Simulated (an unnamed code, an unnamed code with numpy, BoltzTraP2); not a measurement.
## RaF2: Seebeck coefficient, 300 K against p-type doping, fitted and tested on a withheld row

The database entry behind the starting cell is an old determination (1936), so it need not match the best structure at ambient conditions.

System: RaF2, 1 Ra and 2 F in the cell, space group Fm-3m. Cell as run: a = 4.503, b = 4.503, c = 4.503 Å, angles 60.0, 60.0, 60.0°, 3 atoms. From the study “Band extrema and thermoelectric coefficients of RaF2”.

Method: DFT PBEsol, scalar-relativistic, plane waves, PAW (unnamed code). Settings shared by all rows: cutoff 540 eV, Gaussian occupations. Semilocal functionals usually give gaps that are too small, and light masses that are too light along with them. Spin–orbit coupling is left out, which can shift and split bands of the heavier elements.

Boltzmann transport in rigid bands with a constant relaxation time, without phonon drag. Mean of the diagonal.

Results; the value marked ? is withheld:

| p-type doping (cm⁻³) | Seebeck coefficient, 300 K (μV/K) |
| --- | --- |
| 1.000e17 | 1079.6 |
| 1.000e18 | ? |
| 3.000e18 | 786.5 |
| 1.000e19 | 682.7 |
| 3.000e19 | 588.1 |
| 1.000e20 | 484.5 |
| 3.000e20 | 390.3 |
| 1.000e21 | 288.1 |

What Seebeck coefficient, 300 K should the row at p-type doping = 1.000e18 cm⁻³ hold? Fit a suitable law to the other rows.

**Law.** For a non-degenerate semiconductor the Seebeck coefficient moves by (k/e) ln 10 = 198 μV/K for each decade of carriers, a straight line in log10 n. Only rows with |S| over 200 μV/K (a picked bound, near the onset of degeneracy) and past any maximum of |S| are used. In symbols, S = c0 + c1 log10 n, with Seebeck coefficient, 300 K in μV/K.

**Fit.** Least squares on 7 rows: the means are 19.3473 for log10 n and 614.257 for the value; the sums about the means are Sxx = 10.8383 and Sxy = -2146.1. So c1 = Sxy/Sxx = -198.01 and c0 = 614.257 − c1 × 19.3473 = 4445.22.

| p-type doping (cm⁻³) | log10 n | computed | fit | computed − fit |
| --- | --- | --- | --- | --- |
| 1.000e17 | 17 | 1079.6 | 1079.05 | 0.55 |
| 3.000e18 | 18.477 | 786.5 | 786.59 | -0.09 |
| 1.000e19 | 19 | 682.7 | 683.03 | -0.33 |
| 3.000e19 | 19.477 | 588.1 | 588.58 | -0.48 |
| 1.000e20 | 20 | 484.5 | 485.02 | -0.52 |
| 3.000e20 | 20.477 | 390.3 | 390.57 | -0.27 |
| 1.000e21 | 21 | 288.1 | 287.01 | 1.09 |

The slope is -198 μV/K a decade, 100 % of the non-degenerate 198.

**Prediction.** At p-type doping = 1.000e18 cm⁻³, log10 n = 18, so the law predicts 881.04 μV/K. The computed value is 881.1 μV/K, within one unit of its last digit of the prediction. The row lies between fitted rows, so this is an interpolation. The miss is of the size of the rounding of the printed values.

Measured cost of this study's runs, whether or not they are used above (unnamed code, PBEsol, RaF2, 3 atoms, k-mesh 6×6×6, cutoff 540 eV), all on 4 threads of Arm Neoverse V1, shared host:

| run | dense mesh | runs | wall time |
| --- | --- | --- | --- |
| SCF | – | 3 | 1.1 to 1.8 s each |
| SCF, dense-mesh levels and bands, from a saved state | 16×16×16 | 1 | 4.6 s |
| SCF and states at listed k-points, from a saved state | – | 3 | 1.2 to 2.8 s each |

[Hosts, paths, dates, database ids (printed as entryN), source tags and the programs' standing remarks are cut or masked in the printed files.]
